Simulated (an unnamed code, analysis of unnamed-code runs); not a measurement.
**Monovacancy in Ni: vacancy formation, PBE**

How near does this set-up come to the measured vacancy formation? Subject: monovacancy in Ni. Set-up: PBE, 8-site cell, PBE lattice, 420 eV, k: 6x6x6 Gamma-centred. The model is a cell of 8 host atoms with 1 Ni taken out. The formation energy is the energy of the cell with the vacancy less that of the same number of atoms in the perfect cell. A small cell is quick and shows the size of the effect, at the price of close images.

**The experiment.** Vacancy formation energy: 1.6 eV (“Anomalous Diffusion along Metal/Ceramic Interfaces”, 2018, arxiv:1807.04708). The calculation is set beside it at the end.

Calculated with the unnamed code; plane-wave PAW DFT, PBE; relaxation of all atoms of a defect supercell.

## Step 1: The structure

The cell holds 7 atoms: 7 Ni. Its edges and angles: a = 4.978 Å, b = 4.978 Å, c = 4.978 Å, α = 60.0°, β = 60.0°, γ = 60.0°. It derives from Ni (space group Fm-3m). Nearest the centre at fractional (0.500, 0.500, 0.500): Ni2 at 2.49 Å, Ni3 at 2.49 Å, Ni4 at 2.49 Å, Ni5 at 2.49 Å, Ni6 at 2.49 Å, Ni7 at 2.49 Å, Ni1 at 3.52 Å.

The host's primitive cell comes from a first run (plane-wave PAW DFT, PBE; relaxation of the host's cell and atoms): vectors of 2.489, 2.489 and 2.489 Å. That is 10.90 Å³ an atom, 0.4 % under the diffraction cell's volume. The supercell is built on it.

## Step 2: Relaxation, charge 0

Every later number rests on the structure around the defect, so the atoms are relaxed at the host's lattice first.

relax/input.yaml

```yaml
relax:
  f_tol: 0.02
  max_steps: 80
  escape_saddle: false
crystal:
  lattice:
    - [0.0, 3.51967245, 3.51967245]
    - [3.51967245, 0.0, 3.51967245]
    - [3.51967245, 3.51967245, 0.0]
  atoms:
    - { symbol: Ni, position: [0.0, 0.0, 0.0], spin: 0.7 }
    - { symbol: Ni, position: [0.0, 0.0, 0.5], spin: 0.7 }
    - { symbol: Ni, position: [0.0, 0.5, 0.0], spin: 0.7 }
    - { symbol: Ni, position: [0.0, 0.5, 0.5], spin: 0.7 }
    - { symbol: Ni, position: [0.5, 0.0, 0.0], spin: 0.7 }
    - { symbol: Ni, position: [0.5, 0.0, 0.5], spin: 0.7 }
    - { symbol: Ni, position: [0.5, 0.5, 0.0], spin: 0.7 }
basis:
  ecutwfc: 420
  xc_grid: 2
hamiltonian:
  xc: pbe
kpoints:
  mp_grid: { grid: [6, 6, 6] }
magnetization:
  spin_polarized: true
scf:
  occupations: { method: methfessel_paxton, width: 0.1 }
  max_iter: 120
output:
  forces: true
checkpoint:
  write: "../relax.run"
  compress: false
  write_wavefunctions: true
  write_every: 100000
```

The run is started by

```console
$ dft run input.yaml --threads 2 --pin off --max-ram 3768MiB --backend cpu --events-out ev --progress --plain --runs-dir out
```

Numbers of over 12 decimals in the logs are rounded to 6 here.

Log:

```text
[... repeated set-up lines and file paths are left out, and long positions are rounded to six places ...]
Engine: dft, aarch64-unknown-linux-gnu
Pseudopotentials: kind: paw
Pseudopotential: Ni, paw, valence charge 18, recommended cutoff 420 eV (normal), Ni.paw
Functional definition: PBE
  parameter kappa = 0.804
  parameter beta = 0.066725
  exchange = pbe_x(kappa = kappa, mu = beta*pi^2/3)
  correlation = pbe_c(beta = beta)
Crystal: 7 atoms, lattice volume = 87.204 Å³
Basis set: ecut = 420 eV, 1687 PW (Γ), exchange–correlation on 72×72×72 points (8 copies of the dense FFT grid, shifted against one another)
Bands: 79, of which v1, the nominal top of the filled ones, is band 63 counted from 1 (62 counted from 0)
Symmetry: 48 space group operations
Space group: Fm-3m (ITA 225), of the structure as read, at distance tolerance 4.4e-5 Å
Magnetic group: BNS 225.116 (UNI 1618), of the structure as read, at distance tolerance 4.4e-5 Å
k-points: 16 of 216
Non-local potential: Ni, projectors of the file, l = 0: 3, l = 1: 2, l = 2: 3, l = 3: 1
PAW form: soft (Blöchl's): semilocal exchange-correlation on the pseudo side does not see the compensation charge
PAW one-centre angular grid: Ni, 590 points (default); XC on 64 Gauss nodes
Initial density: superposition of atomic densities (chi_scale 0.1, normalization cell)
Starting moments: Σ|m| = 4.9 μB on 7 of 7 sites
Initial wavefunctions: pseudopotential atomic-orbital guess
Functional: x = pbe(κ = 0.804, μ = 0.219515), c = pbe(β = 0.066725)
iter 1 solved again at ethr=1.57e-3 eV; its pass at ethr=3.10e-3 eV (dr2=1.98e0 eV) is discarded
SCF iter   1: F=—  HF=-40870.636974 eV  |F-HF|=—  |Δ(HF+E_count)|=         —  Δρ=5.46e-2 (↑1.65e-2 ↓5.46e-2)  dr2=1.99e0  dr2_m=4.96e-1  M=5.250 μB ∫|m|=5.516 μB  β_m=0.30  ethr=1.57e-3  ⟨swp⟩=1.9  Hψ=10544  notcnv=0
Mixer restart at iter 1: flushing history
preconditioner: auto → Kerker (q_TF=auto, 2.901 Å⁻¹)  [metal: Δε(μ)=0.014 eV  Ē_g=7.746 eV  σ=0.100 eV  W_gap=0.08  n_scr=26 (ndim 8)  ℏωp=33.3 eV  f_vac=0.017  D(μ)=16.69/eV (n_scr^D=306)]
spin=Collinear: Kerker preconditioning applied to the charge; magnetization (m = ρ↑ − ρ↓) channel mixes plain (no charge-response kernel on spin).
SCF iter   2: F=—  HF=-40871.194558 eV  |F-HF|=—  |Δ(HF+E_count)|=   5.58e-1  Δρ=2.99e-2 (↑2.99e-2 ↓1.82e-2)  dr2=5.14e-1  dr2_m=2.88e-1  M=5.179 μB ∫|m|=5.554 μB  β_m=0.34  ethr=1.57e-3  ⟨swp⟩=2.1  Hψ=3999  notcnv=0
SCF iter   3: F=—  HF=-40873.363960 eV  |F-HF|=—  |Δ(HF+E_count)|=    2.17e0  Δρ=2.50e-2 (↑2.50e-2 ↓1.23e-2)  dr2=5.57e-1  dr2_m=1.33e-1  M=5.083 μB ∫|m|=5.550 μB  β_m=0.42  ethr=4.08e-4  ⟨swp⟩=2.3  Hψ=3591  notcnv=0  defer=224
SCF iter   4: F=—  HF=-40875.740102 eV  |F-HF|=—  |Δ(HF+E_count)|=    2.38e0  Δρ=1.74e-2 (↑1.74e-2 ↓1.15e-2)  dr2=5.58e-1  dr2_m=2.91e-2  M=4.938 μB ∫|m|=5.528 μB  β_m=0.67  ethr=4.08e-4  ⟨swp⟩=2.1  Hψ=3705  notcnv=0  defer=225
SCF iter   5: F=—  HF=-40876.670327 eV  |F-HF|=—  |Δ(HF+E_count)|=   9.30e-1  Δρ=1.34e-2 (↑1.10e-2 ↓1.34e-2)  dr2=3.84e-1  dr2_m=2.04e-3  M=4.774 μB ∫|m|=5.472 μB  β_m=0.53  ethr=4.08e-4  ⟨swp⟩=2.4  Hψ=4421  notcnv=0  defer=234
SCF iter   6: F=—  HF=-40876.622592 eV  |F-HF|=—  |Δ(HF+E_count)|=   4.77e-2  Δρ=3.30e-3 (↑3.30e-3 ↓3.26e-3)  dr2=4.29e-2  dr2_m=1.30e-4  M=4.756 μB ∫|m|=5.465 μB  β_m=0.77  ethr=3.05e-4  ⟨swp⟩=2.0  Hψ=3854  notcnv=0  defer=253
SCF iter   7: F=—  HF=-40876.616484 eV  |F-HF|=—  |Δ(HF+E_count)|=         —  Δρ=1.96e-3 (↑1.88e-3 ↓1.96e-3)  dr2=9.32e-3  dr2_m=6.56e-4  M=4.757 μB ∫|m|=5.477 μB  β_m=0.77  ethr=3.41e-5  ⟨swp⟩=2.4  Hψ=3697  notcnv=0  defer=253
Mixer restart at iter 7: flushing history
[...]
SCF iter  11: F=—  HF=-40876.618122 eV  |F-HF|=—  |Δ(HF+E_count)|=   1.28e-4  Δρ=5.29e-4 (↑4.28e-4 ↓5.29e-4)  dr2=5.80e-4  dr2_m=3.08e-6  M=4.769 μB ∫|m|=5.485 μB  β_m=0.69  ethr=6.68e-7  ⟨swp⟩=2.0  Hψ=4315  notcnv=0  defer=253
SCF iter  12: F=—  HF=-40876.589160 eV  |F-HF|=—  |Δ(HF+E_count)|=         —  Δρ=1.34e-3 (↑8.61e-4 ↓1.34e-3)  dr2=2.01e-4  dr2_m=8.02e-4  M=4.809 μB ∫|m|=5.523 μB  β_m=0.69  ethr=4.60e-7  ⟨swp⟩=2.0  Hψ=3502  notcnv=0  defer=253
Mixer restart at iter 12: flushing history
iteration 12: the input's own smearing fills from here on; a Gaussian of 0.1 eV has filled iterations ahead of it
SCF iter  13: F=—  HF=-40876.589433 eV  |F-HF|=—  |Δ(HF+E_count)|=   2.73e-4  S|Δr|=    0.00e0  Δρ=1.55e-3 (↑4.42e-4 ↓1.55e-3)  dr2=1.78e-3  dr2_m=5.06e-4  M=4.818 μB ∫|m|=5.534 μB  β_m=0.84  ethr=1.59e-7  ⟨swp⟩=2.0  Hψ=4177  notcnv=0  defer=253
SCF iter  14: F=—  HF=-40876.591522 eV  |F-HF|=—  |Δ(HF+E_count)|=   2.09e-3  S|Δr|=    0.00e0  Δρ=5.46e-3 (↑2.25e-3 ↓5.46e-3)  dr2=4.01e-2  dr2_m=2.50e-3  M=4.841 μB ∫|m|=5.555 μB  β_m=0.23  ethr=1.59e-7  ⟨swp⟩=3.0  Hψ=5066  notcnv=0  defer=253  recentre
SCF iter  15: F=—  HF=-40876.589418 eV  |F-HF|=—  |Δ(HF+E_count)|=   2.10e-3  S|Δr|=    0.00e0  Δρ=5.29e-4 (↑3.74e-4 ↓5.29e-4)  dr2=4.15e-5  dr2_m=1.50e-4  M=4.826 μB ∫|m|=5.543 μB  β_m=0.50  ethr=1.59e-7  ⟨swp⟩=2.9  Hψ=4745  notcnv=0  defer=253
SCF iter  16: F=—  HF=-40876.589472 eV  |F-HF|=—  |Δ(HF+E_count)|=   5.41e-5  S|Δr|=    0.00e0  Δρ=1.62e-4 (↑6.28e-5 ↓1.62e-4)  dr2=1.99e-5  dr2_m=3.18e-6  M=4.837 μB ∫|m|=5.558 μB  β_m=0.43  ethr=3.29e-8  ⟨swp⟩=2.5  Hψ=4272  notcnv=0  defer=253
SCF iter  17: F=—  HF=-40876.589468 eV  |F-HF|=—  |Δ(HF+E_count)|=   3.77e-6  S|Δr|=    0.00e0  Δρ=4.42e-5 (↑2.85e-5 ↓4.42e-5)  dr2=1.15e-6  dr2_m=4.98e-7  M=4.837 μB ∫|m|=5.559 μB  β_m=0.65  ethr=1.58e-8  ⟨swp⟩=2.0  Hψ=3320  notcnv=0  defer=253
SCF iter  18: F=—  HF=-40876.589469 eV  |F-HF|=—  |Δ(HF+E_count)|=   7.92e-7  S|Δr|=    0.00e0  Δρ=2.85e-5 (↑2.02e-5 ↓2.85e-5)  dr2=1.28e-6  dr2_m=1.20e-7  M=4.837 μB ∫|m|=5.559 μB  β_m=0.82  ethr=9.11e-10  ⟨swp⟩=2.0  Hψ=3024  notcnv=0  defer=253
SCF iter  19: F=-40876.589469 eV  HF=-40876.589469 eV  |F-HF|=1.09e-8  |Δ(HF+E_count)|=   1.53e-7  S|Δr|=    0.00e0  Δρ=7.06e-6 (↑3.52e-6 ↓7.06e-6)  dr2=9.01e-8  dr2_m=7.87e-9  M=4.837 μB ∫|m|=5.559 μB  ethr=7.94e-11  ⟨swp⟩=3.1  Hψ=9012  notcnv=0
SCF 1 converged in 19 iterations: F = -40876.589469 eV  dr2 = 9.01e-8
  greatest PAW one-centre occupation: 1.001 electrons in one spin orbital (limit 2), on the Ni atom at site 2 (counted from 0), in its partial waves of l = 1
relax step   1: F+E_penalty+E_count = -40876.58946918 eV  Δ(F+E_penalty+E_count) = +0.000e0 eV  max|allowed force component| = 3.684e-28 eV/Å  Δτ_max = 0.0000 Å  (19 SCF iters, accepted)
NSCF: frozen V_eff on 16 k-points
the band table was solved once a step of the walk had ended and its energy, with any forces and stress, was formed, with the checks that follow a solve (10638 applications of the Hamiltonian). They found nothing against the state; [...]
SCF converged after 19 iterations
Stability not checked: this state was not tested for a lower state beside it, because cold or Methfessel-Paxton smearing, or corrected tetrahedra, fill the levels in a way that the test cannot read (fill_not_monotonic; see scf.lower_state_search)
Magnetization: 4.8372 μB (65.4186 up, 60.5814 down)
Absolute magnetization: 5.5655 μB (∫|ρ↑−ρ↓|, with the PAW one-centre terms)
Spin contamination: 0.0652 ħ² per cell (⟨S²⟩ above its minimum at these occupations)
Per-site moments (μB) at R_I (Å): [(0.684853, 1.026624), (0.745241, 1.026624), (0.745241, 1.026624), [... 4 left out ...]
Free energy (F): -40876.589469 eV
Harris-Foulkes:  -40876.589469 eV  (|F-HF|=1.09e-8)
Internal energy: -40876.590754 eV  (E = F + TS)
E sigma→0 (E₀):  -40876.589790 eV
Entropy (-TS):   0.001285 eV (0.184 meV/atom)
Fermi energy:    15.143364 eV
Step filling:    the computed levels leave a gap of 0.0223 eV = 0.2 smearing widths at the electron count; against every level under it full and every level over it empty, smearing changes F+E_penalty+E_count by +1.480 meV and its σ→0 estimate by +1.159 meV
--- Per-component energies (eV) ---
  E_band       = -2340.722125
  E_kinetic    = 1968.036919
  E_local      = -26772.886201  (includes V_loc(G=0)·N_el)
  E_nonlocal   = 4454.636537
  E_hartree    = 11226.546725
  E_xc         = -588.502755
  E_vxc        = -758.455615  (∫ρ·V_xc dr)
  E_paw        = -11412.738924  (= ΣΔE_a)
  E_vpaw       = -3685.121078  (= ΣTr[D̂ρ^β])
  E_aug_tail   = 0.004072  (compensation charges beyond the density's cutoff)
  E_ewald      = -19751.687127
  E_smearing   = 0.001285  (= −TS)
  E_closure    = -0.000000  (closes the sum)
  Σ components = -40876.589469   (vs F -40876.589469, Δ=0.00e0)
--- Forces (eV/Å), atoms counted from 1 ---
  atom   1  Ni     0.00000000    -0.00000000     0.00000000
  atom   2  Ni     0.00000000    -0.00000000     0.00000000
  atom   3  Ni     0.00000000    -0.00000000     0.00000000
  atom   4  Ni     0.00000000    -0.00000000     0.00000000
  atom   5  Ni     0.00000000    -0.00000000    -0.00000000
  atom   6  Ni     0.00000000    -0.00000000    -0.00000000
  atom   7  Ni     0.00000000    -0.00000000    -0.00000000
  max |Σ_I F_I| component: 2.80e-27 eV/Å
--- Band table (eV; the first three rows and the last of 32) ---
  k-point 0 ↑: bands = ["-88.5806", "-88.3019", "-88.2804", "-88.2804", [... 71 left out ...] "24.4092", "24.4092", "25.1496", "30.7048"]
  k-point 1 ↑: bands = ["-88.5805", "-88.3005", "-88.2819", "-88.2797", [... 71 left out ...] "25.2068", "25.2068", "25.8734", "29.1363"]
  [... further k-points left out ...]
--- Relaxed structure (1 steps of the walk, 1 accepted, 0 SCFs on fresh bases) ---
  F+E_penalty+E_count = -40876.58946918 eV   max|allowed force component| = 3.684e-28 eV/Å
  atoms:
    - { symbol: Ni, position: [0.0, 0.0, 0.0] }
    - { symbol: Ni, position: [0.0, 0.0, 0.500000] }
    - { symbol: Ni, position: [0.0, 0.500000, 0.0] }
    - { symbol: Ni, position: [0.0, 0.500000, 0.500000] }
    - { symbol: Ni, position: [0.500000, 0.0, 0.0] }
    - { symbol: Ni, position: [0.500000, 0.0, 0.500000] }
    - { symbol: Ni, position: [0.500000, 0.500000, 0.0] }
```

Run time: 30 s. Hardware: 2 threads of Arm Neoverse N1, shared host; peak memory 0.5 GiB.

The forces vanish from the start, and no atom moves.

The atoms nearest to the centre after the run:

```tsv
atom	distance (Å)
Ni4	2.489
Ni6	2.489
Ni7	2.489
Ni2	2.489
Ni3	2.489
Ni5	2.489
Ni1	3.520
```

Numbers from this step:

| Property | Result |
| --- | --- |
| free energy | -40876.5895 eV |
| smearing term TS | -0.001285 eV |
| total moment | 4.837 μB |
| integral of the absolute spin density | 5.566 μB |
| site moments | 0.6849, 0.7452, 0.7452, 0.7452, 0.7452, 0.7452, 0.7452 μB |
| spin contamination | 0.06519 |

## Step 3: Defect-free supercell

The perfect cell is run with the same cutoff and k-points as the defect cell, so that sampling errors largely cancel in the difference.

This step: plane-wave PAW DFT, PBE; single point of the defect-free supercell.

System of this step: The structure is cubic, space group Fm-3m (No. 225). The conventional cell has a = 3.520 Å, b = 3.520 Å, c = 3.520 Å, α = 90.00°, β = 90.00°, γ = 90.00°. Nearest to Ni lie 12 Ni at 2.49 Å.

host/input.yaml

```yaml
crystal:
  lattice:
    - [0.0, 3.5196724461, 3.5196724461]
    - [3.5196724461, 0.0, 3.5196724461]
    - [3.5196724461, 3.5196724461, 0.0]
  atoms:
    - { symbol: Ni, position: [0.0, 0.0, 0.0], spin: 0.7 }
    - { symbol: Ni, position: [0.0, 0.0, 0.5], spin: 0.7 }
    - { symbol: Ni, position: [0.0, 0.5, 0.0], spin: 0.7 }
    - { symbol: Ni, position: [0.0, 0.5, 0.5], spin: 0.7 }
    - { symbol: Ni, position: [0.5, 0.0, 0.0], spin: 0.7 }
    - { symbol: Ni, position: [0.5, 0.0, 0.5], spin: 0.7 }
    - { symbol: Ni, position: [0.5, 0.5, 0.0], spin: 0.7 }
    - { symbol: Ni, position: [0.5, 0.5, 0.5], spin: 0.7 }
magnetization:
  spin_polarized: true
basis:
  ecutwfc: 420
  xc_grid: 2
hamiltonian:
  xc: pbe
kpoints:
  mp_grid: { grid: [6, 6, 6] }
scf:
  occupations: { method: methfessel_paxton, width: 0.1 }
  max_iter: 120
output:
  forces: true
```

Log:

```text
[...]
Crystal: 8 atoms, lattice volume = 87.204 Å³
Basis set: ecut = 420 eV, 1687 PW (Γ), exchange–correlation on 72×72×72 points (8 copies of the dense FFT grid, shifted against one another)
Bands: 90, of which v1, the nominal top of the filled ones, is band 72 counted from 1 (71 counted from 0)
Symmetry: 384 space group operations
[...]
k-points: 16 of 216
[...]
Starting moments: Σ|m| = 5.6 μB on 8 of 8 sites
[...]
SCF iter  14: F=-46717.767422 eV  HF=-46717.767422 eV  |F-HF|=3.25e-9  |Δ(HF+E_count)|=   2.23e-8  S|Δr|=    0.00e0  Δρ=3.40e-6 (↑1.33e-6 ↓3.40e-6)  dr2=9.48e-9  dr2_m=1.19e-9  M=5.621 μB ∫|m|=6.400 μB  ethr=6.94e-11  ⟨swp⟩=3.8  Hψ=8356  notcnv=0
SCF 1 converged in 14 iterations: F = -46717.767422 eV  dr2 = 9.48e-9
[...]
this state was not tested for a lower state beside it, because cold or Methfessel-Paxton smearing, or corrected tetrahedra, fill the levels in a way that the test cannot read (fill_not_monotonic; see scf.lower_state_search)
SCF converged after 14 iterations
Magnetization: 5.6211 μB (74.8105 up, 69.1895 down)
Absolute magnetization: 6.4067 μB (∫|ρ↑−ρ↓|, with the PAW one-centre terms)
[...]
Per-site moments (μB) at R_I (Å): [(0.744281, 1.026624), (0.744281, 1.026624), (0.744281, 1.026624), [... 5 left out ...]
Free energy (F): -46717.767422 eV
[...]
Internal energy: -46717.769266 eV  (E = F + TS)
E sigma→0 (E₀):  -46717.767883 eV
Entropy (-TS):   0.001844 eV (0.230 meV/atom)
Fermi energy:    18.153837 eV
[...]
```

Elapsed: 28 s, on 2 threads; peak memory 0.53 GiB.

Read from the output:

| Quantity | Value |
| --- | --- |
| free energy | -46717.7674 eV |
| smearing term TS | -0.001844 eV |
| total moment | 5.621 μB |
| integral of the absolute spin density | 6.407 μB |
| site moments | 0.7443, 0.7443, 0.7443, 0.7443, 0.7443, 0.7443, 0.7443, 0.7443 μB |
| spin contamination | 0.06592 |

The cell carries a net spin moment of 5.62 μB and an absolute one of 6.41 μB.

## Step 4: What came out

```json
{"energy gained by relaxing the atoms": "0.00 eV", "vacancy formation energy at fixed volume, 0 K": "1.46 eV", "moment of the cell": "4.8 μB", "time of the whole chain": "74 s on 2 threads"}
```

Vacancy formation energy: computed 1.46 eV, measured 1.6 eV; 0.14 eV below the measurement. The calculation is for 0 K; measured enthalpies come from near the melting point and hold vibrational and anharmonic parts. Semilocal functionals misjudge the energy of a vacancy's internal surface; LDA and PBEsol usually give larger values than PBE. Limits: the periodic copies of the defect are only 5.0 Å apart.

[Logs are printed without paths, hosts, clocks, repeated set-up lines and the standing remarks that a program may print on its own settings, such as how far it seeks lower states.]

[Hosts, paths, dates, database ids (printed as entryN), source tags and the programs' standing remarks are cut or masked in the printed files.]

[For some hosts the program warned that the k-mesh of the response run may be too coarse for force constants and the static dielectric constant; such warnings are not shown here.]
